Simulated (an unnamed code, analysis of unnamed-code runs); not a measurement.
# Mg_B (−1) in a 60-atom cell of MgB2C2 (Pnnm)

Wanted: the geometry of Mg_B at charge −1 in MgB2C2 (Pnnm), and the states that it brings. We take a cell of 60 host atoms with 1 B taken out and 1 Mg put in.

Main program and level: unnamed code; plane-wave PAW DFT, PBEsol; relaxation and single points of a defect supercell at fixed charge in a uniform background.

## 1. The starting structure

The cell holds 60 atoms: 13 Mg, 23 B and 24 C. Its edges and angles: a = 8.528 Å, b = 8.528 Å, c = 8.298 Å, α = 90.0°, β = 90.0°, γ = 65.6°. It derives from MgB2C2 (space group Pnnm). Nearest the centre at fractional (0.307, 0.423, 0.500): Mg25 at 0.00 Å, C35 at 1.57 Å, C57 at 1.59 Å, C37 at 1.59 Å, Mg21 at 2.42 Å, Mg44 at 2.44 Å, Mg24 at 2.44 Å, B51 at 2.71 Å. The cell carries charge −1.

Screening for the image-charge correction: ε∞ = (10.49, 6.47, 9.36), ε0 = (15.97, 10.30, 13.23), from a response run on this crystal (DFPT, PBEsol) at that run's own cell.

The cell's shortest repeat is 8.3 Å.

## 2. Relaxation, PBEsol

Random displacements of about 0.05 Å break the site symmetry at the start, so that the relaxation can reach a distorted minimum if there is one. Forces are taken at the zone centre alone. The cell holds 1 electron more than the neutral one, with a uniform background that keeps it neutral on the whole.

Contents of qm1.relax_smeared/input.yaml:

```yaml
crystal:
  lattice:
    - [4.61713647, 7.17054466, 0.0]
    - [-4.61713647, 7.17054466, 0.0]
    - [0.0, 0.0, 8.29776874]
  atoms:
    - { symbol: Mg, position: [0.0, 0.5, 0.16666667] }
    - { symbol: Mg, position: [0.5, 0.0, 0.16666667] }
    - { symbol: Mg, position: [0.0, 0.0, 0.0] }
    - { symbol: Mg, position: [0.5, 0.5, 0.0] }
    - { symbol: B, position: [0.30686821, 0.42273103, 0.16666667] }
    - { symbol: B, position: [0.80686821, 0.92273103, 0.16666667] }
    - { symbol: B, position: [0.19313179, 0.07726897, 0.16666667] }
    - { symbol: B, position: [0.69313179, 0.57726897, 0.16666667] }
    - { symbol: B, position: [0.42273103, 0.80686821, 0.0] }
    - { symbol: B, position: [0.92273103, 0.30686821, 0.0] }
    - { symbol: B, position: [0.07726897, 0.69313179, 0.0] }
    - { symbol: B, position: [0.57726897, 0.19313179, 0.0] }
    - { symbol: C, position: [0.002565, 0.21825059, 0.16666667] }
    - { symbol: C, position: [0.502565, 0.71825059, 0.16666667] }
    - { symbol: C, position: [0.497435, 0.28174941, 0.16666667] }
    - { symbol: C, position: [0.997435, 0.78174941, 0.16666667] }
    - { symbol: C, position: [0.21825059, 0.502565, 0.0] }
    - { symbol: C, position: [0.71825059, 0.002565, 0.0] }
    - { symbol: C, position: [0.28174941, 0.997435, 0.0] }
    - { symbol: C, position: [0.78174941, 0.497435, 0.0] }
    - { symbol: Mg, position: [0.0, 0.5, 0.5] }
    - { symbol: Mg, position: [0.5, 0.0, 0.5] }
    - { symbol: Mg, position: [0.0, 0.0, 0.33333333] }
    - { symbol: Mg, position: [0.5, 0.5, 0.33333333] }
    - { symbol: Mg, position: [0.30686821, 0.42273103, 0.5] }
    - { symbol: B, position: [0.80686821, 0.92273103, 0.5] }
    - { symbol: B, position: [0.19313179, 0.07726897, 0.5] }
    - { symbol: B, position: [0.69313179, 0.57726897, 0.5] }
    - { symbol: B, position: [0.42273103, 0.80686821, 0.33333333] }
    - { symbol: B, position: [0.92273103, 0.30686821, 0.33333333] }
    - { symbol: B, position: [0.07726897, 0.69313179, 0.33333333] }
    - { symbol: B, position: [0.57726897, 0.19313179, 0.33333333] }
    - { symbol: C, position: [0.002565, 0.21825059, 0.5] }
    - { symbol: C, position: [0.502565, 0.71825059, 0.5] }
    - { symbol: C, position: [0.497435, 0.28174941, 0.5] }
    - { symbol: C, position: [0.997435, 0.78174941, 0.5] }
    - { symbol: C, position: [0.21825059, 0.502565, 0.33333333] }
    - { symbol: C, position: [0.71825059, 0.002565, 0.33333333] }
    - { symbol: C, position: [0.28174941, 0.997435, 0.33333333] }
    - { symbol: C, position: [0.78174941, 0.497435, 0.33333333] }
    - { symbol: Mg, position: [0.0, 0.5, 0.83333333] }
    - { symbol: Mg, position: [0.5, 0.0, 0.83333333] }
    - { symbol: Mg, position: [0.0, 0.0, 0.66666667] }
    - { symbol: Mg, position: [0.5, 0.5, 0.66666667] }
    - { symbol: B, position: [0.30686821, 0.42273103, 0.83333333] }
    - { symbol: B, position: [0.80686821, 0.92273103, 0.83333333] }
    - { symbol: B, position: [0.19313179, 0.07726897, 0.83333333] }
    - { symbol: B, position: [0.69313179, 0.57726897, 0.83333333] }
    - { symbol: B, position: [0.42273103, 0.80686821, 0.66666667] }
    - { symbol: B, position: [0.92273103, 0.30686821, 0.66666667] }
    - { symbol: B, position: [0.07726897, 0.69313179, 0.66666667] }
    - { symbol: B, position: [0.57726897, 0.19313179, 0.66666667] }
    - { symbol: C, position: [0.002565, 0.21825059, 0.83333333] }
    - { symbol: C, position: [0.502565, 0.71825059, 0.83333333] }
    - { symbol: C, position: [0.497435, 0.28174941, 0.83333333] }
    - { symbol: C, position: [0.997435, 0.78174941, 0.83333333] }
    - { symbol: C, position: [0.21825059, 0.502565, 0.66666667] }
    - { symbol: C, position: [0.71825059, 0.002565, 0.66666667] }
    - { symbol: C, position: [0.28174941, 0.997435, 0.66666667] }
    - { symbol: C, position: [0.78174941, 0.497435, 0.66666667] }
  host:
    repeats: [1, 1, 3]
    atoms:
      - { symbol: Mg, position: [0.0, 0.5, 0.5] }
      - { symbol: Mg, position: [0.5, 0.0, 0.5] }
      # ... 18 more atoms of the perfect host
total_charge: -1
basis:
  ecutwfc: 420
  xc_grid: 2
hamiltonian:
  xc: pbesol
  pseudopotentials: { kind: paw, paw: { folder: soft_1 }, xc_functional: pbe }
kpoints:
  mp_grid: { grid: [1, 1, 1] }
scf:
  occupations: { method: fermi_dirac, width: 0.01 }
  max_iter: 60
output:
  forces: true
  charged_corrections:
    epsilon: [10.49, 6.47, 9.36]
    static_epsilon: [15.97, 10.3, 13.23]
    defect_position: [0.306868, 0.422731, 0.5]
relax:
  f_tol: 0.01
  max_steps: 80
  random_displacement: { amplitude: 0.05, seed: 6219 }
checkpoint:
  write: "../qm1.relax_smeared.run"
  compress: false
  write_wavefunctions: true
  write_every: 100000
```

Command:

```bash
dft run input.yaml --threads 4 --pin off --max-ram 7536MiB --backend cpu --events-out ev --progress --plain --runs-dir out
```

Numbers of over 12 decimals in the logs are rounded to 6 here.

The program printed:

```text
[... repeated set-up lines and file paths are left out, and long positions are rounded to six places ...]
Engine: dft, aarch64-unknown-linux-gnu
Pseudopotentials: kind: paw
Pseudopotential: Mg, paw, valence charge 10, recommended cutoff 420 eV (normal), soft_1/Mg.paw
Pseudopotential: B, paw, valence charge 3, recommended cutoff 420 eV (normal), soft_1/B.paw
Pseudopotential: C, paw, valence charge 4, recommended cutoff 420 eV (normal), soft_1/C.paw
Functional definition: PBEsol
  exchange = pbesol_x
  correlation = pbesol_c
Crystal: 60 atoms, lattice volume = 549.435 Å³
Basis set: ecut = 420 eV, 10723 PW (Γ), exchange–correlation on 120×120×120 points (8 copies of the dense FFT grid, shifted against one another)
Bands: 208, of which v1, the nominal top of the filled ones, is band 148 counted from 1 (147 counted from 0)
Symmetry: 1 space group operations
k-points: 1
Non-local potential: Mg, projectors of the file, l = 0: 3, l = 1: 2, l = 2: 1
Non-local potential: B, projectors of the file, l = 0: 2, l = 1: 2, l = 2: 1
Non-local potential: C, projectors of the file, l = 0: 2, l = 1: 2, l = 2: 1
PAW form: soft (Blöchl's): semilocal exchange-correlation on the pseudo side does not see the compensation charge
PAW frozen core: Mg, regenerated for the run's functional, and the local potential with it (the file was generated under x = pbe(κ = 0.804, μ = 0.219515), c = pbe(β = 0.066725))
PAW frozen core: B, regenerated for the run's functional, and the local potential with it (the file was generated under x = pbe(κ = 0.804, μ = 0.219515), c = pbe(β = 0.066725))
PAW frozen core: C, regenerated for the run's functional, and the local potential with it (the file was generated under x = pbe(κ = 0.804, μ = 0.219515), c = pbe(β = 0.066725))
PAW one-centre angular grid: Mg, 110 points (default); XC on 64 Gauss nodes
PAW one-centre angular grid: B, 110 points (default); XC on 64 Gauss nodes
PAW one-centre angular grid: C, 110 points (default); XC on 64 Gauss nodes
Initial density: superposition of atomic densities (chi_scale 0.1, normalization cell, long waves kept (reshape's long-wave potential 0.18 eV rms))
Initial wavefunctions: pseudopotential atomic-orbital guess
Functional: x = pbesol(κ = 0.804, μ = 0.123457), c = pbesol(β = 0.046)
SCF iter   1: F=—  HF=-34306.850765 eV  |F-HF|=—  |Δ(HF+E_count)|=         —  Δρ=1.15e-1  dr2=1.01e2  ethr=3.10e-3  ⟨swp⟩=6.0  Hψ=871  notcnv=0  defer=16
preconditioner: auto → Resta (q_TF=auto, 2.461 Å⁻¹)  ε∞=3.8  [insulator: Δε(μ)=2.708 eV  Ē_g=13.011 eV  σ=0.010 eV  W_gap=1.00  n_scr=148 (ndim 8)  ℏωp=22.0 eV  f_vac=0.000  D(μ)=0.00/eV (n_scr^D=0)  ε∞_Penn≈3.8]
SCF iter   2: F=—  HF=-34279.437784 eV  |F-HF|=—  |Δ(HF+E_count)|=    2.74e1  Δρ=4.88e-2  dr2=1.54e1  ethr=3.10e-3  ⟨swp⟩=3.0  Hψ=389  notcnv=0  defer=54
SCF iter   3: F=—  HF=-34274.298260 eV  |F-HF|=—  |Δ(HF+E_count)|=    5.14e0  Δρ=1.76e-2  dr2=2.20e0  ethr=3.10e-3  ⟨swp⟩=2.0  Hψ=341  notcnv=0  defer=54
SCF iter   4: F=—  HF=-34273.691211 eV  |F-HF|=—  |Δ(HF+E_count)|=   6.07e-1  Δρ=3.78e-3  dr2=1.37e-1  ethr=7.43e-4  ⟨swp⟩=2.0  Hψ=319  notcnv=0  defer=54
SCF iter   5: F=—  HF=-34273.670622 eV  |F-HF|=—  |Δ(HF+E_count)|=   2.06e-2  Δρ=1.09e-3  dr2=8.78e-3  ethr=4.64e-5  ⟨swp⟩=3.0  Hψ=298  notcnv=0  defer=54
SCF iter   6: F=—  HF=-34273.672928 eV  |F-HF|=—  |Δ(HF+E_count)|=   2.31e-3  Δρ=2.59e-4  dr2=5.31e-4  ethr=2.97e-6  ⟨swp⟩=2.0  Hψ=296  notcnv=0  defer=54
SCF iter   7: F=—  HF=-34273.673198 eV  |F-HF|=—  |Δ(HF+E_count)|=   2.70e-4  Δρ=8.00e-5  dr2=5.27e-5  ethr=1.79e-7  ⟨swp⟩=2.0  Hψ=344  notcnv=0  defer=54
SCF iter   8: F=-34273.673202 eV  HF=-34273.673202 eV  |F-HF|=1.74e-7  |Δ(HF+E_count)|=   3.55e-6  Δρ=1.66e-5  dr2=1.37e-6  ethr=8.45e-10  ⟨swp⟩=4.0  Hψ=799  notcnv=0
SCF 1 converged in 8 iterations: F = -34273.673202 eV  dr2 = 1.37e-6
  greatest PAW one-centre occupation: 1.006 electrons in one spin orbital (limit 2), on the Mg atom at site 24 (counted from 0), in its partial waves of l = 1
relax step   1: F+E_penalty+E_count = -34273.67320160 eV  Δ(F+E_penalty+E_count) = +0.000e0 eV  max|allowed force component| = 1.634e1 eV/Å  Δτ_max = 0.0000 Å  (8 SCF iters, dr2 threshold 2.50e-6 eV, accepted)
[... the SCF cycles and remarks between the steps are left out from here to the last step ...]
relax step   2: F+E_penalty+E_count = -34280.46669571 eV  Δ(F+E_penalty+E_count) = -6.793e0 eV  max|allowed force component| = 7.438e0 eV/Å  Δτ_max = 0.1921 Å  (6 SCF iters, dr2 threshold 1.00e-4 eV, accepted)
relax step   3: F+E_penalty+E_count = -34283.24739555 eV  Δ(F+E_penalty+E_count) = -2.781e0 eV  max|allowed force component| = 2.305e0 eV/Å  Δτ_max = 0.1948 Å  (6 SCF iters, dr2 threshold 1.00e-4 eV, accepted)
relax step   4: F+E_penalty+E_count = -34284.02055696 eV  Δ(F+E_penalty+E_count) = -7.732e-1 eV  max|allowed force component| = 1.423e0 eV/Å  Δτ_max = 0.1962 Å  (6 SCF iters, dr2 threshold 1.00e-4 eV, accepted)
relax step   5: F+E_penalty+E_count = -34284.54523633 eV  Δ(F+E_penalty+E_count) = -5.247e-1 eV  max|allowed force component| = 1.191e0 eV/Å  Δτ_max = 0.2000 Å  (5 SCF iters, dr2 threshold 1.00e-4 eV, accepted)
relax step   6: F+E_penalty+E_count = -34284.89066391 eV  Δ(F+E_penalty+E_count) = -3.454e-1 eV  max|allowed force component| = 5.097e-1 eV/Å  Δτ_max = 0.1947 Å  (6 SCF iters, dr2 threshold 1.00e-4 eV, accepted)
relax step   7: F+E_penalty+E_count = -34285.05603872 eV  Δ(F+E_penalty+E_count) = -1.654e-1 eV  max|allowed force component| = 2.153e-1 eV/Å  Δτ_max = 0.2000 Å  (5 SCF iters, dr2 threshold 4.76e-5 eV, accepted)
relax step   8: F+E_penalty+E_count = -34285.07099764 eV  Δ(F+E_penalty+E_count) = -1.496e-2 eV  max|allowed force component| = 5.225e-2 eV/Å  Δτ_max = 0.0352 Å  (5 SCF iters, dr2 threshold 8.28e-6 eV, accepted)
relax step   9: F+E_penalty+E_count = -34285.07207687 eV  Δ(F+E_penalty+E_count) = -1.079e-3 eV  max|allowed force component| = 1.960e-2 eV/Å  Δτ_max = 0.0115 Å  (5 SCF iters, dr2 threshold 1.71e-7 eV, accepted)
relax step  10: F+E_penalty+E_count = -34285.07218969 eV  Δ(F+E_penalty+E_count) = -1.128e-4 eV  max|allowed force component| = 1.174e-2 eV/Å  Δτ_max = 0.0034 Å  (5 SCF iters, accepted)
SCF iter   1: F=—  HF=-34285.072169 eV  |F-HF|=—  |Δ(HF+E_count)|=         —  Δρ=1.55e-4  dr2=1.31e-4  ethr=5.60e-7  ⟨swp⟩=4.0  Hψ=436  notcnv=0  defer=54
SCF iter   2: F=—  HF=-34285.072125 eV  |F-HF|=—  |Δ(HF+E_count)|=   4.36e-5  Δρ=7.49e-5  dr2=2.68e-5  ethr=4.42e-8  ⟨swp⟩=2.0  Hψ=285  notcnv=0  defer=54
SCF iter   3: F=—  HF=-34285.072211 eV  |F-HF|=—  |Δ(HF+E_count)|=   8.62e-5  Δρ=8.96e-6  dr2=3.09e-7  ethr=9.07e-9  ⟨swp⟩=2.0  Hψ=248  notcnv=0  defer=54
SCF iter   4: F=-34285.072211 eV  HF=-34285.072211 eV  |F-HF|=1.45e-8  |Δ(HF+E_count)|=   1.48e-8  Δρ=2.78e-6  dr2=4.32e-8  ethr=3.38e-11  ⟨swp⟩=4.0  Hψ=625  notcnv=0
SCF 11 converged in 4 iterations: F = -34285.072211 eV  dr2 = 4.32e-8
relax step  11: F+E_penalty+E_count = -34285.07221144 eV  Δ(F+E_penalty+E_count) = -2.176e-5 eV  max|allowed force component| = 7.571e-3 eV/Å  Δτ_max = 0.0023 Å  (4 SCF iters, accepted)
NSCF: frozen V_eff on 1 k-points
the band table was solved once a step of the walk had ended and its energy, with any forces and stress, was formed, with the checks that follow a solve (885 applications of the Hamiltonian). They found nothing against the state; [...]
SCF converged after 4 iterations
Free energy (F): -34285.072211 eV
Harris-Foulkes:  -34285.072211 eV  (|F-HF|=1.45e-8)
Internal energy: -34285.072211 eV  (E = F + TS)
E sigma→0 (E₀):  -34285.072211 eV
Fermi energy:    9.405918 eV
--- Per-component energies (eV) ---
  E_band       = -3912.074963
  E_kinetic    = 4210.173289
  E_local      = -24946.816418  (includes V_loc(G=0)·N_el)
  E_nonlocal   = 3286.475461
  E_hartree    = 8536.546099
  E_xc         = -2246.783534
  E_vxc        = -2760.402616  (∫ρ·V_xc dr)
  E_paw        = -7789.027191  (= ΣΔE_a)
  E_vpaw       = -774.597205  (= ΣTr[D̂ρ^β])
  E_aug_tail   = -0.001155  (compensation charges beyond the density's cutoff)
  E_ewald      = -15337.248735
  E_core_change = 1.609973  (= ΣΔE_core)
  E_smearing   = -0.000000  (= −TS)
  E_closure    = 0.000000  (closes the sum)
  E_deformation_potential = -16.776560  (in the stress; not in F)
  Σ components = -34285.072211   (vs F -34285.072211, Δ=0.00e0)
--- Forces (eV/Å), atoms counted from 1 ---
  atom   1  Mg     0.00050738     0.00137358     0.00047324
  atom   2  Mg     0.00020732     0.00078420     0.00022122
  [... 18 atoms left out ...]
  atom  21  Mg     0.00112570     0.00234570     0.00006067
  [... 2 atoms left out ...]
  atom  24  Mg    -0.00010271    -0.00004811    -0.00023460
  atom  25  Mg    -0.00198874     0.00226591    -0.00095210
  [... 5 atoms left out ...]
  atom  31  B     -0.00118602     0.00148484    -0.00161010
  atom  32  B      0.00020437    -0.00028364    -0.00024752
  [... 2 atoms left out ...]
  atom  35  C      0.00145584     0.00235484    -0.00001059
  [... 1 atom left out ...]
  atom  37  C      0.00301831    -0.00757175     0.00414748
  [... 6 atoms left out ...]
  atom  44  Mg     0.00006179    -0.00055630     0.00011456
  [... 6 atoms left out ...]
  atom  51  B     -0.00122824     0.00171609     0.00229767
  [... 5 atoms left out ...]
  atom  57  C      0.00260537    -0.00574360    -0.00373043
  [... 3 atoms left out ...]
  max |Σ_I F_I| component: 1.03e-4 eV/Å
--- Charged-cell corrections in eV (Makov–Payne, q = -1.000 e, ε = [15.970, 10.300, 13.230]) ---
  F (periodic)     = -34285.072211  (uncorrected; the corrections below are reported, never added to it)
  E_corr1          = +0.193788  (monopole, q²α_M/2ε̄L, of the cell on which ε is isotropic)
  F Makov-Payne    = -34284.878423  (F + E_corr1; no measured alignment; for a localised charge, not one spread in a band: unchecked)
  no potential alignment in this run, which stands beside a crystal: run the host's input off dft write-host-input, and read the two finished runs by dft place-levels (neither reads a slab, a wire or a sheet, whose cell leaves a vacuum)
--- Band table (eV) ---
  k-point 0: bands = ["-66.8958", "-66.7748", "-66.7712", "-66.7391", [... 200 left out ...] "17.1089", "17.1474", "17.1752", "17.2273"]
--- Relaxed structure (11 steps of the walk, 11 accepted, 0 SCFs on fresh bases) ---
  F+E_penalty+E_count = -34285.07221144 eV   max|allowed force component| = 7.571e-3 eV/Å
  atoms:
    - { symbol: Mg, position: [-0.013431, 0.515115, 0.164755] }
    - { symbol: Mg, position: [0.504186, 0.002022, 0.168487] }
    [... 18 atoms left out ...]
    - { symbol: Mg, position: [-0.024303, 0.536368, 0.500279] }
    [... 2 atoms left out ...]
    - { symbol: Mg, position: [0.462487, 0.509007, 0.340362] }
    - { symbol: Mg, position: [0.288695, 0.313882, 0.500292] }
    [... 5 atoms left out ...]
    - { symbol: B, position: [0.079876, 0.694630, 0.330057] }
    - { symbol: B, position: [0.588053, 0.196600, 0.335243] }
    [... 2 atoms left out ...]
    - { symbol: C, position: [0.546227, 0.286093, 0.500282] }
    [... 1 atom left out ...]
    - { symbol: C, position: [0.196561, 0.500233, 0.319861] }
    [... 6 atoms left out ...]
    - { symbol: Mg, position: [0.462492, 0.509015, 0.660203] }
    [... 6 atoms left out ...]
    - { symbol: B, position: [0.079872, 0.694623, 0.670506] }
    [... 5 atoms left out ...]
    - { symbol: C, position: [0.196549, 0.500220, 0.680704] }
    [... 3 atoms left out ...]
```

It took 24 s on 4 threads of Arm Neoverse V2, shared host; peak memory 0.69 GiB.

Step by step:

```csv
step,energy less that of the first step (eV),largest force component (eV/Å)
1,0.0000,16.3390
2,-6.7935,7.4385
3,-9.5742,2.3047
4,-10.3474,1.4234
5,-10.8720,1.1909
6,-11.2175,0.5097
7,-11.3828,0.2153
8,-11.3978,0.0522
9,-11.3989,0.0196
10,-11.3990,0.0117
11,-11.3990,0.0076
```

The atoms that moved most (Å, from the sites as typed, ahead of the random displacement, the mean shift of all atoms taken out):

```csv
atom,dx,dy,dz,length
Mg25,0.425,-0.911,0.000,1.005
C35,0.212,0.381,0.000,0.436
Mg22,0.354,-0.037,0.000,0.355
Mg24,-0.208,-0.204,0.056,0.297
Mg44,-0.208,-0.204,-0.056,0.297
Mg21,-0.274,0.086,0.000,0.287
C57,-0.083,-0.172,0.114,0.223
C37,-0.083,-0.172,-0.114,0.223
```

The largest force component ends at 0.0076 eV/Å, within the tolerance of 0.01 eV/Å. The energy fell by 11.40 eV, counted from the randomly displaced start.

Neighbours of Mg25 at the end:

```csv
atom,distance (Å)
C57,2.086
C37,2.086
C35,2.109
B27,2.460
Mg21,2.556
B52,2.698
B32,2.698
C33,2.758
```

[end of part 1 of 2]

[Logs are printed without paths, hosts, clocks, repeated set-up lines and the standing remarks that a program may print on its own settings, such as how far it seeks lower states.]

[Hosts, paths, dates, database ids (printed as entryN), source tags and the programs' standing remarks are cut or masked in the printed files.]

[A defect's name tells the site on which it was built; relaxed atoms can leave that site.]

[For some hosts the program warned that the k-mesh of the response run may be too coarse for force constants and the static dielectric constant; such warnings are not shown here.]
